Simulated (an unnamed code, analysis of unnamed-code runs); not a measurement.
# Reproducing a measured vacancy formation: monovacancy in Ni

Subject: monovacancy in Ni. Wanted: its vacancy formation, in one set-up (PBE, 108-site cell, PBE lattice, 420 eV, k: 3x3x3 Gamma-centred). The model is a cell of 108 host atoms with 1 Ni taken out. The formation energy is the energy of the cell with the vacancy less that of the same number of atoms in the perfect cell. A larger cell tests how far the defect's images disturb the number.

**The experiment.** Vacancy formation energy: 1.6 eV (“Anomalous Diffusion along Metal/Ceramic Interfaces”, 2018, arxiv:1807.04708). The runs below try to reproduce this.

Calculated with the unnamed code; plane-wave PAW DFT, PBE; relaxation of all atoms of a defect supercell.

## Step 1: Starting point

The cell holds 107 atoms: 107 Ni. Its edges and angles: a = 10.559 Å, b = 10.559 Å, c = 10.559 Å, α = 90.0°, β = 90.0°, γ = 90.0°. It derives from Ni (space group Fm-3m). Nearest the centre at fractional (0.500, 0.500, 0.667): Ni59 at 2.49 Å, Ni58 at 2.49 Å, Ni93 at 2.49 Å, Ni70 at 2.49 Å, Ni68 at 2.49 Å, Ni92 at 2.49 Å, Ni104 at 2.49 Å, Ni57 at 2.49 Å.

The host's primitive cell comes from a first run (plane-wave PAW DFT, PBE; relaxation of the host's cell and atoms): vectors of 2.489, 2.489 and 2.489 Å. That is 10.90 Å³ an atom, 0.4 % under the diffraction cell's volume. The supercell is built on it.

## Step 2: Relaxation, charge 0

Every later number rests on the structure around the defect, so the atoms are relaxed at the host's lattice first.

relax/input.yaml

```yaml
relax:
  f_tol: 0.02
  max_steps: 80
  escape_saddle: false
crystal:
  lattice:
    - [10.55901734, 0.0, 0.0]
    - [0.0, 10.55901734, 0.0]
    - [0.0, 0.0, 10.55901734]
  atoms:
    - { symbol: Ni, position: [0.0, 0.0, 0.0], spin: 0.7 }
    - { symbol: Ni, position: [0.0, 0.166666667, 0.166666667], spin: 0.7 }
[... 13 atom lines left out ...]
    - { symbol: Ni, position: [0.166666667, 0.5, 0.0], spin: 0.7 }
[... 2 atom lines left out ...]
    - { symbol: Ni, position: [0.166666667, 0.333333333, 0.5], spin: 0.7 }
[... 3 atom lines left out ...]
    - { symbol: Ni, position: [0.166666667, 0.333333333, 0.833333333], spin: 0.7 }
    - { symbol: Ni, position: [0.166666667, 0.5, 0.666666667], spin: 0.7 }
[... 6 atom lines left out ...]
    - { symbol: Ni, position: [0.166666667, 0.666666667, 0.5], spin: 0.7 }
[... 3 atom lines left out ...]
    - { symbol: Ni, position: [0.166666667, 0.666666667, 0.833333333], spin: 0.7 }
[... 4 atom lines left out ...]
    - { symbol: Ni, position: [0.5, 0.166666667, 0.0], spin: 0.7 }
[... 1 atom line left out ...]
    - { symbol: Ni, position: [0.333333333, 0.166666667, 0.5], spin: 0.7 }
[... 3 atom lines left out ...]
    - { symbol: Ni, position: [0.333333333, 0.166666667, 0.833333333], spin: 0.7 }
[... 1 atom line left out ...]
    - { symbol: Ni, position: [0.5, 0.166666667, 0.666666667], spin: 0.7 }
    - { symbol: Ni, position: [0.333333333, 0.333333333, 0.0], spin: 0.7 }
[... 2 atom lines left out ...]
    - { symbol: Ni, position: [0.5, 0.5, 0.0], spin: 0.7 }
    - { symbol: Ni, position: [0.333333333, 0.333333333, 0.333333333], spin: 0.7 }
    - { symbol: Ni, position: [0.333333333, 0.5, 0.5], spin: 0.7 }
    - { symbol: Ni, position: [0.5, 0.333333333, 0.5], spin: 0.7 }
    - { symbol: Ni, position: [0.5, 0.5, 0.333333333], spin: 0.7 }
    - { symbol: Ni, position: [0.333333333, 0.333333333, 0.666666667], spin: 0.7 }
    - { symbol: Ni, position: [0.333333333, 0.5, 0.833333333], spin: 0.7 }
    - { symbol: Ni, position: [0.5, 0.333333333, 0.833333333], spin: 0.7 }
    - { symbol: Ni, position: [0.333333333, 0.666666667, 0.0], spin: 0.7 }
[... 3 atom lines left out ...]
    - { symbol: Ni, position: [0.333333333, 0.666666667, 0.333333333], spin: 0.7 }
    - { symbol: Ni, position: [0.333333333, 0.833333333, 0.5], spin: 0.7 }
    - { symbol: Ni, position: [0.5, 0.666666667, 0.5], spin: 0.7 }
[... 1 atom line left out ...]
    - { symbol: Ni, position: [0.333333333, 0.666666667, 0.666666667], spin: 0.7 }
    - { symbol: Ni, position: [0.333333333, 0.833333333, 0.833333333], spin: 0.7 }
    - { symbol: Ni, position: [0.5, 0.666666667, 0.833333333], spin: 0.7 }
    - { symbol: Ni, position: [0.5, 0.833333333, 0.666666667], spin: 0.7 }
[... 5 atom lines left out ...]
    - { symbol: Ni, position: [0.666666667, 0.166666667, 0.5], spin: 0.7 }
[... 3 atom lines left out ...]
    - { symbol: Ni, position: [0.666666667, 0.166666667, 0.833333333], spin: 0.7 }
[... 2 atom lines left out ...]
    - { symbol: Ni, position: [0.666666667, 0.333333333, 0.0], spin: 0.7 }
[... 2 atom lines left out ...]
    - { symbol: Ni, position: [0.833333333, 0.5, 0.0], spin: 0.7 }
    - { symbol: Ni, position: [0.666666667, 0.333333333, 0.333333333], spin: 0.7 }
    - { symbol: Ni, position: [0.666666667, 0.5, 0.5], spin: 0.7 }
    - { symbol: Ni, position: [0.833333333, 0.333333333, 0.5], spin: 0.7 }
[... 1 atom line left out ...]
    - { symbol: Ni, position: [0.666666667, 0.333333333, 0.666666667], spin: 0.7 }
    - { symbol: Ni, position: [0.666666667, 0.5, 0.833333333], spin: 0.7 }
    - { symbol: Ni, position: [0.833333333, 0.333333333, 0.833333333], spin: 0.7 }
    - { symbol: Ni, position: [0.833333333, 0.5, 0.666666667], spin: 0.7 }
    - { symbol: Ni, position: [0.666666667, 0.666666667, 0.0], spin: 0.7 }
[... 3 atom lines left out ...]
    - { symbol: Ni, position: [0.666666667, 0.666666667, 0.333333333], spin: 0.7 }
    - { symbol: Ni, position: [0.666666667, 0.833333333, 0.5], spin: 0.7 }
    - { symbol: Ni, position: [0.833333333, 0.666666667, 0.5], spin: 0.7 }
[... 1 atom line left out ...]
    - { symbol: Ni, position: [0.666666667, 0.666666667, 0.666666667], spin: 0.7 }
    - { symbol: Ni, position: [0.666666667, 0.833333333, 0.833333333], spin: 0.7 }
    - { symbol: Ni, position: [0.833333333, 0.666666667, 0.833333333], spin: 0.7 }
    - { symbol: Ni, position: [0.833333333, 0.833333333, 0.666666667], spin: 0.7 }
basis:
  ecutwfc: 420
  xc_grid: 2
hamiltonian:
  xc: pbe
kpoints:
  mp_grid: { grid: [3, 3, 3] }
magnetization:
  spin_polarized: true
scf:
  occupations: { method: methfessel_paxton, width: 0.1 }
  max_iter: 120
output:
  forces: true
checkpoint:
  write: "../relax.run"
  compress: false
  write_wavefunctions: true
  write_every: 100000
```

Command:

```sh
dft run input.yaml --threads 4 --pin off --max-ram 14131MiB --backend cpu --events-out ev --progress --plain --runs-dir out
```

Numbers of over 12 decimals in the logs are rounded to 6 here.

The program printed:

```text
[... repeated set-up lines and file paths are left out, and long positions are rounded to six places ...]
Engine: dft, aarch64-unknown-linux-gnu
Pseudopotentials: kind: paw
Pseudopotential: Ni, paw, valence charge 18, recommended cutoff 420 eV (normal), Ni.paw
Functional definition: PBE
  parameter kappa = 0.804
  parameter beta = 0.066725
  exchange = pbe_x(kappa = kappa, mu = beta*pi^2/3)
  correlation = pbe_c(beta = beta)
Crystal: 107 atoms, lattice volume = 1177.255 Å³
Basis set: ecut = 420 eV, 22983 PW (Γ), exchange–correlation on 144×144×144 points (8 copies of the dense FFT grid, shifted against one another)
Bands: 1201, of which v1, the nominal top of the filled ones, is band 963 counted from 1 (962 counted from 0)
Symmetry: 48 space group operations
Space group: Pm-3m (ITA 221), of the structure as read, at distance tolerance 1.1e-4 Å
Magnetic group: BNS 221.92 (UNI 1594), of the structure as read, at distance tolerance 1.1e-4 Å
k-points: 4 of 27
Non-local potential: Ni, projectors of the file, l = 0: 3, l = 1: 2, l = 2: 3, l = 3: 1
PAW form: soft (Blöchl's): semilocal exchange-correlation on the pseudo side does not see the compensation charge
PAW one-centre angular grid: Ni, 590 points (default); XC on 64 Gauss nodes
Initial density: superposition of atomic densities (chi_scale 0.1, normalization cell)
Starting moments: Σ|m| = 74.9 μB on 107 of 107 sites
Initial wavefunctions: pseudopotential atomic-orbital guess
Functional: x = pbe(κ = 0.804, μ = 0.219515), c = pbe(β = 0.066725)
iter 1 solved again at ethr=6.42e-4 eV; its pass at ethr=3.10e-3 eV (dr2=1.24e1 eV) is discarded
SCF iter   1: F=—  HF=-624847.554996 eV  |F-HF|=—  |Δ(HF+E_count)|=         —  Δρ=2.40e-2 (↑2.40e-2 ↓2.01e-2)  dr2=1.24e1  dr2_m=1.32e0  M=64.927 μB ∫|m|=68.232 μB  β_m=0.30  ethr=6.42e-4  ⟨swp⟩=2.2  Hψ=40361  notcnv=0
preconditioner: auto → Kerker (q_TF=auto, 2.962 Å⁻¹)  [metal: Δε(μ)=0.007 eV  Ē_g=8.778 eV  σ=0.100 eV  W_gap=0.06  n_scr=484 (ndim 8)  ℏωp=35.4 eV  f_vac=0.002  D(μ)=212.69/eV (n_scr^D=3742)]
spin=Collinear: Kerker preconditioning applied to the charge; magnetization (m = ρ↑ − ρ↓) channel mixes plain (no charge-response kernel on spin).
SCF iter   2: F=—  HF=-624848.324384 eV  |F-HF|=—  |Δ(HF+E_count)|=   7.69e-1  S|Δr|=    0.00e0  Δρ=2.25e-2 (↑1.57e-2 ↓2.25e-2)  dr2=1.03e1  dr2_m=1.25e0  M=65.076 μB ∫|m|=69.638 μB  β_m=0.30  ethr=6.41e-4  ⟨swp⟩=2.2  Hψ=11271  notcnv=0
SCF iter   3: F=—  HF=-624849.976137 eV  |F-HF|=—  |Δ(HF+E_count)|=    1.65e0  S|Δr|=    0.00e0  Δρ=6.07e-2 (↑1.70e-2 ↓6.07e-2)  dr2=1.24e2  dr2_m=6.68e0  M=64.965 μB ∫|m|=70.488 μB  β_m=0.30  ethr=5.34e-4  ⟨swp⟩=2.8  Hψ=13889  notcnv=0
SCF iter   4: F=—  HF=-624848.656829 eV  |F-HF|=—  |Δ(HF+E_count)|=    1.32e0  S|Δr|=    0.00e0  Δρ=1.31e-2 (↑9.87e-3 ↓1.31e-2)  dr2=6.02e0  dr2_m=5.55e-1  M=65.047 μB ∫|m|=71.490 μB  β_m=0.30  ethr=5.34e-4  ⟨swp⟩=2.0  Hψ=11261  notcnv=0  defer=1113
SCF iter   5: F=—  HF=-624848.699085 eV  |F-HF|=—  |Δ(HF+E_count)|=   4.23e-2  S|Δr|=    0.00e0  Δρ=1.17e-2 (↑7.99e-3 ↓1.17e-2)  dr2=6.75e0  dr2_m=4.28e-1  M=65.072 μB ∫|m|=72.236 μB  β_m=0.30  ethr=3.12e-4  ⟨swp⟩=2.0  Hψ=9206  notcnv=0  defer=1198
SCF iter   6: F=—  HF=-624848.433626 eV  |F-HF|=—  |Δ(HF+E_count)|=   2.65e-1  S|Δr|=    0.00e0  Δρ=1.30e-2 (↑5.92e-3 ↓1.30e-2)  dr2=2.72e0  dr2_m=5.49e-1  M=65.171 μB ∫|m|=72.921 μB  β_m=0.30  ethr=3.12e-4  ⟨swp⟩=2.1  Hψ=10818  notcnv=0  defer=1198
SCF iter   7: F=—  HF=-624848.449096 eV  |F-HF|=—  |Δ(HF+E_count)|=   1.55e-2  S|Δr|=    0.00e0  Δρ=9.68e-3 (↑4.36e-3 ↓9.68e-3)  dr2=7.42e-1  dr2_m=3.84e-1  M=65.202 μB ∫|m|=73.459 μB  β_m=0.30  ethr=1.41e-4  ⟨swp⟩=1.9  Hψ=8192  notcnv=0  defer=1198
SCF iter   8: F=—  HF=-624848.682660 eV  |F-HF|=—  |Δ(HF+E_count)|=   2.34e-1  S|Δr|=    0.00e0  Δρ=5.92e-3 (↑3.58e-3 ↓5.92e-3)  dr2=3.01e-1  dr2_m=1.66e-1  M=65.281 μB ∫|m|=73.950 μB  β_m=0.30  ethr=3.85e-5  ⟨swp⟩=2.0  Hψ=12079  notcnv=0  defer=1198
SCF iter   9: F=—  HF=-624848.745411 eV  |F-HF|=—  |Δ(HF+E_count)|=   6.28e-2  S|Δr|=    0.00e0  Δρ=4.81e-3 (↑2.82e-3 ↓4.81e-3)  dr2=1.52e-1  dr2_m=1.23e-1  M=65.337 μB ∫|m|=74.330 μB  β_m=0.30  ethr=1.56e-5  ⟨swp⟩=2.1  Hψ=10617  notcnv=0  defer=1198
Mixer restart at iter 9: flushing history
spin-set hold released at iteration 9 (site moments contracting): the magnetisation degrees of freedom join the quasi-Newton model from the next iteration; the mixer history was flushed
SCF iter  10: F=—  HF=-624848.769997 eV  |F-HF|=—  |Δ(HF+E_count)|=   2.46e-2  S|Δr|=    0.00e0  Δρ=6.57e-3 (↑2.25e-3 ↓6.57e-3)  dr2=5.43e-1  dr2_m=1.45e-1  M=65.369 μB ∫|m|=74.626 μB  β_m=0.42  ethr=7.89e-6  ⟨swp⟩=2.0  Hψ=11983  notcnv=0  defer=1198
SCF iter  11: F=—  HF=-624848.860328 eV  |F-HF|=—  |Δ(HF+E_count)|=   9.03e-2  S|Δr|=    0.00e0  Δρ=1.25e-2 (↑4.36e-3 ↓1.25e-2)  dr2=3.55e0  dr2_m=2.22e-1  M=65.364 μB ∫|m|=74.881 μB  β_m=0.08  ethr=7.89e-6  ⟨swp⟩=2.0  Hψ=16621  notcnv=0  defer=1198  recentre
SCF iter  12: F=—  HF=-624848.765583 eV  |F-HF|=—  |Δ(HF+E_count)|=   9.47e-2  S|Δr|=    0.00e0  Δρ=3.67e-3 (↑1.79e-3 ↓3.67e-3)  dr2=1.05e-1  dr2_m=7.20e-2  M=65.385 μB ∫|m|=74.851 μB  β_m=0.14  ethr=7.89e-6  ⟨swp⟩=2.0  Hψ=12963  notcnv=0  defer=1198
SCF iter  13: F=—  HF=-624848.776828 eV  |F-HF|=—  |Δ(HF+E_count)|=   1.12e-2  S|Δr|=    0.00e0  Δρ=1.06e-3 (↑1.06e-3 ↓1.00e-3)  dr2=8.83e-3  dr2_m=9.39e-3  M=65.437 μB ∫|m|=75.506 μB  β_m=0.32  ethr=5.46e-6  ⟨swp⟩=2.0  Hψ=11306  notcnv=0  defer=1198
SCF iter  14: F=—  HF=-624848.782752 eV  |F-HF|=—  |Δ(HF+E_count)|=   5.92e-3  S|Δr|=    0.00e0  Δρ=1.02e-3 (↑8.65e-4 ↓1.02e-3)  dr2=2.59e-2  dr2_m=3.19e-3  M=65.457 μB ∫|m|=75.719 μB  β_m=0.32  ethr=4.59e-7  ⟨swp⟩=2.0  Hψ=13367  notcnv=0  defer=1452
SCF iter  15: F=—  HF=-624848.784940 eV  |F-HF|=—  |Δ(HF+E_count)|=   2.19e-3  S|Δr|=    0.00e0  Δρ=1.17e-3 (↑4.83e-4 ↓1.17e-3)  dr2=2.25e-2  dr2_m=3.55e-3  M=65.464 μB ∫|m|=75.750 μB  β_m=0.32  ethr=4.59e-7  ⟨swp⟩=2.0  Hψ=12149  notcnv=0  defer=1452
SCF iter  16: F=—  HF=-624848.785577 eV  |F-HF|=—  |Δ(HF+E_count)|=   6.38e-4  S|Δr|=    0.00e0  Δρ=1.31e-3 (↑4.67e-4 ↓1.31e-3)  dr2=3.95e-2  dr2_m=2.10e-3  M=65.477 μB ∫|m|=75.823 μB  β_m=0.23  ethr=4.59e-7  ⟨swp⟩=2.0  Hψ=12149  notcnv=0  defer=1452
SCF iter  17: F=—  HF=-624848.784242 eV  |F-HF|=—  |Δ(HF+E_count)|=   1.34e-3  S|Δr|=    0.00e0  Δρ=3.42e-4 (↑1.76e-4 ↓3.42e-4)  dr2=3.47e-3  dr2_m=1.38e-4  M=65.480 μB ∫|m|=75.843 μB  β_m=0.33  ethr=4.59e-7  ⟨swp⟩=2.0  Hψ=9416  notcnv=0  defer=1452
[...]
SCF iter  30: F=—  HF=-624848.784514 eV  |F-HF|=—  |Δ(HF+E_count)|=   8.43e-7  S|Δr|=    0.00e0  Δρ=2.71e-5 (↑9.69e-6 ↓2.71e-5)  dr2=1.27e-5  dr2_m=1.97e-6  M=65.485 μB ∫|m|=75.860 μB  β_m=0.28  ethr=1.59e-9  ⟨swp⟩=1.5  Hψ=8649  notcnv=0  defer=1452
SCF iter  31: F=—  HF=-624848.784518 eV  |F-HF|=—  |Δ(HF+E_count)|=   3.29e-6  S|Δr|=    0.00e0  Δρ=2.93e-5 (↑9.89e-6 ↓2.93e-5)  dr2=1.66e-5  dr2_m=1.23e-6  M=65.486 μB ∫|m|=75.862 μB  β_m=0.20  ethr=5.19e-10  ⟨swp⟩=3.4  Hψ=24948  notcnv=0
SCF iter  32: F=—  HF=-624848.784517 eV  |F-HF|=—  |Δ(HF+E_count)|=   2.97e-7  S|Δr|=    0.00e0  Δρ=1.72e-5 (↑6.26e-6 ↓1.72e-5)  dr2=1.12e-5  dr2_m=3.99e-7  M=65.486 μB ∫|m|=75.863 μB  β_m=0.16  ethr=6.61e-10  ⟨swp⟩=2.0  Hψ=11494  notcnv=0  defer=1453
SCF iter  33: F=-624848.784517 eV  HF=-624848.784517 eV  |F-HF|=6.46e-7  |Δ(HF+E_count)|=   2.58e-7  S|Δr|=    0.00e0  Δρ=6.08e-6 (↑2.93e-6 ↓6.08e-6)  dr2=1.02e-6  dr2_m=7.52e-8  M=65.486 μB ∫|m|=75.863 μB  ethr=5.19e-10  ⟨swp⟩=2.9  Hψ=18535  notcnv=0
SCF 1 converged in 33 iterations: F = -624848.784517 eV  dr2 = 1.02e-6
  greatest PAW one-centre occupation: 1.001 electrons in one spin orbital (limit 2), on the Ni atom at site 103 (counted from 0), in its partial waves of l = 1
relax step   1: F+E_penalty+E_count = -624848.78451654 eV  Δ(F+E_penalty+E_count) = +0.000e0 eV  max|allowed force component| = 1.799e-1 eV/Å  Δτ_max = 0.0000 Å  (33 SCF iters, dr2 threshold 1.00e-5 eV, accepted)
[... the SCF cycles and remarks between the steps are left out from here to the last step ...]
relax step   2: F+E_penalty+E_count = -624848.81998139 eV  Δ(F+E_penalty+E_count) = -3.546e-2 eV  max|allowed force component| = 1.228e-1 eV/Å  Δτ_max = 0.0112 Å  (17 SCF iters, dr2 threshold 2.02e-6 eV, accepted)
relax step   3: F+E_penalty+E_count = -624848.84655336 eV  Δ(F+E_penalty+E_count) = -2.657e-2 eV  max|allowed force component| = 7.698e-3 eV/Å  Δτ_max = 0.0223 Å  (24 SCF iters, dr2 threshold 9.43e-7 eV, accepted)
iter 1 solved again at ethr=3.53e-11 eV; its pass at ethr=3.10e-3 eV (dr2=6.80e-7 eV) is discarded
SCF iter   1: F=—  HF=-624848.846554 eV  |F-HF|=—  |Δ(HF+E_count)|=         —  Δρ=4.31e-6 (↑1.34e-6 ↓4.31e-6)  dr2=6.74e-7  dr2_m=2.97e-8  M=65.481 μB ∫|m|=75.859 μB  β_m=0.30  ethr=3.53e-11  ⟨swp⟩=1.0  Hψ=26562  notcnv=0  defer=1116
SCF iter   2: F=—  HF=-624848.846554 eV  |F-HF|=—  |Δ(HF+E_count)|=   3.96e-8  S|Δr|=    0.00e0  Δρ=8.89e-6 (↑2.46e-6 ↓8.89e-6)  dr2=1.90e-6  dr2_m=1.19e-7  M=65.481 μB ∫|m|=75.859 μB  β_m=0.30  ethr=3.50e-11  ⟨swp⟩=2.0  Hψ=10841  notcnv=0  defer=1116
SCF iter   3: F=—  HF=-624848.846554 eV  |F-HF|=—  |Δ(HF+E_count)|=   4.17e-8  S|Δr|=    0.00e0  Δρ=3.13e-6 (↑9.61e-7 ↓3.13e-6)  dr2=5.13e-7  dr2_m=1.62e-8  M=65.481 μB ∫|m|=75.859 μB  β_m=0.30  ethr=3.50e-11  ⟨swp⟩=2.0  Hψ=9535  notcnv=0  defer=1116
SCF iter   4: F=—  HF=-624848.846554 eV  |F-HF|=—  |Δ(HF+E_count)|=   3.61e-9  S|Δr|=    0.00e0  Δρ=3.33e-6 (↑1.08e-6 ↓3.33e-6)  dr2=2.82e-7  dr2_m=1.56e-8  M=65.481 μB ∫|m|=75.859 μB  β_m=0.22  ethr=2.66e-11  ⟨swp⟩=1.0  Hψ=8131  notcnv=0  defer=1116
SCF iter   5: F=-624848.846554 eV  HF=-624848.846554 eV  |F-HF|=5.73e-8  |Δ(HF+E_count)|=   1.02e-8  S|Δr|=    0.00e0  Δρ=1.57e-6 (↑5.44e-7 ↓1.57e-6)  dr2=6.76e-8  dr2_m=3.69e-9  M=65.481 μB ∫|m|=75.859 μB  ethr=5.19e-12  ⟨swp⟩=2.0  Hψ=24477  notcnv=0
SCF 4 converged in 5 iterations: F = -624848.846554 eV  dr2 = 6.76e-8
relax step   4: F+E_penalty+E_count = -624848.84655390 eV  Δ(F+E_penalty+E_count) = -5.376e-7 eV  max|allowed force component| = 7.720e-3 eV/Å  Δτ_max = 0.0000 Å  (5 SCF iters, accepted)
NSCF: frozen V_eff on 4 k-points
the band table was solved once a step of the walk had ended and its energy, with any forces and stress, was formed, with the checks that follow a solve (28187 applications of the Hamiltonian). They found nothing against the state; [...]
SCF converged after 5 iterations
Stability not checked: this state was not tested for a lower state beside it, because cold or Methfessel-Paxton smearing, or corrected tetrahedra, fill the levels in a way that the test cannot read (fill_not_monotonic; see scf.lower_state_search)
Magnetization: 65.4810 μB (995.7405 up, 930.2595 down)
Absolute magnetization: 75.9438 μB (∫|ρ↑−ρ↓|, with the PAW one-centre terms)
Spin contamination: 0.7733 ħ² per cell (⟨S²⟩ above its minimum at these occupations)
Per-site moments (μB) at R_I (Å): [(0.648334, 1.026963), (0.648334, 1.026963), (0.648334, 1.026963), [... 104 left out ...]
Free energy (F): -624848.846554 eV
Harris-Foulkes:  -624848.846554 eV  (|F-HF|=5.73e-8)
Internal energy: -624848.895378 eV  (E = F + TS)
E sigma→0 (E₀):  -624848.858760 eV
Entropy (-TS):   0.048824 eV (0.456 meV/atom)
Fermi energy:    17.939321 eV
--- Per-component energies (eV) ---
  E_band       = -30876.301394
  E_kinetic    = 30177.856649
  E_local      = -371879.757408  (includes V_loc(G=0)·N_el)
  E_nonlocal   = 68015.629567
  E_hartree    = 155351.388627
  E_xc         = -9065.956990
  E_vxc        = -11689.948569  (∫ρ·V_xc dr)
  E_paw        = -174383.714674  (= ΣΔE_a)
  E_vpaw       = -56202.933526  (= ΣTr[D̂ρ^β])
  E_aug_tail   = 0.062861  (compensation charges beyond the density's cutoff)
  E_ewald      = -323064.404010
  E_smearing   = 0.048824  (= −TS)
  E_closure    = -0.000000  (closes the sum)
  Σ components = -624848.846554   (vs F -624848.846554, Δ=0.00e0)
--- Forces (eV/Å), atoms counted from 1 ---
  atom   1  Ni     0.00000000     0.00000000     0.00047251
  atom   2  Ni     0.00000000    -0.00047251     0.00000000
  [... 51 atoms left out ...]
  atom  54  Ni    -0.00326465     0.00000000    -0.00326465
  atom  55  Ni    -0.00000000    -0.00326465    -0.00326465
  [... 1 atom left out ...]
  atom  57  Ni    -0.00326465    -0.00326465     0.00000000
  atom  58  Ni    -0.00326465     0.00000000     0.00326465
  atom  59  Ni    -0.00000000    -0.00326465     0.00326465
  [... 8 atoms left out ...]
  atom  68  Ni    -0.00326465     0.00326465    -0.00000000
  [... 1 atom left out ...]
  atom  70  Ni     0.00000000     0.00326465     0.00326465
  [... 21 atoms left out ...]
  atom  92  Ni     0.00326465    -0.00326465     0.00000000
  atom  93  Ni     0.00326465    -0.00000000     0.00326465
  [... 10 atoms left out ...]
  atom 104  Ni     0.00326465     0.00326465    -0.00000000
  [... 3 atoms left out ...]
  max |Σ_I F_I| component: 5.96e-18 eV/Å
--- Band table (eV; the first three rows and the last of 8) ---
  k-point 0 ↑: bands = ["-85.7539", "-85.7536", "-85.7536", "-85.7287", [... 1193 left out ...] "31.0423", "31.0441", "31.0441", "31.0441"]
  k-point 1 ↑: bands = ["-85.7538", "-85.7537", "-85.7536", "-85.7284", [... 1193 left out ...] "31.7478", "31.7493", "31.7505", "31.7505"]
  [... further k-points left out ...]
--- Relaxed structure (4 steps of the walk, 4 accepted, 0 SCFs on fresh bases) ---
  F+E_penalty+E_count = -624848.84655390 eV   max|allowed force component| = 7.720e-3 eV/Å
  atoms:
    - { symbol: Ni, position: [0, 0, -0.000116] }
    - { symbol: Ni, position: [0, 0.166782, 0.166667] }
    [... 51 atoms left out ...]
    - { symbol: Ni, position: [0.335579, 0.500000, 0.502245] }
    - { symbol: Ni, position: [0.500000, 0.335579, 0.502245] }
    [... 1 atom left out ...]
    - { symbol: Ni, position: [0.335579, 0.335579, 0.666667] }
    - { symbol: Ni, position: [0.335579, 0.500000, 0.831088] }
    - { symbol: Ni, position: [0.500000, 0.335579, 0.831088] }
    [... 8 atoms left out ...]
    - { symbol: Ni, position: [0.335579, 0.664421, 0.666667] }
    [... 1 atom left out ...]
    - { symbol: Ni, position: [0.500000, 0.664421, 0.831088] }
    [... 21 atoms left out ...]
    - { symbol: Ni, position: [0.664421, 0.335579, 0.666667] }
    - { symbol: Ni, position: [0.664421, 0.500000, 0.831088] }
    [... 10 atoms left out ...]
    - { symbol: Ni, position: [0.664421, 0.664421, 0.666667] }
    [... 3 atoms left out ...]
```

Elapsed: 77 min, on 4 threads of Arm Neoverse V1, shared host; peak memory 12 GiB; 5 h of CPU time.

(Continued in part 2 of 2.)

[Logs are printed without paths, hosts, clocks, repeated set-up lines and the standing remarks that a program may print on its own settings, such as how far it seeks lower states.]

[Hosts, paths, dates, database ids (printed as entryN), source tags and the programs' standing remarks are cut or masked in the printed files.]

[For some hosts the program warned that the k-mesh of the response run may be too coarse for force constants and the static dielectric constant; such warnings are not shown here.]
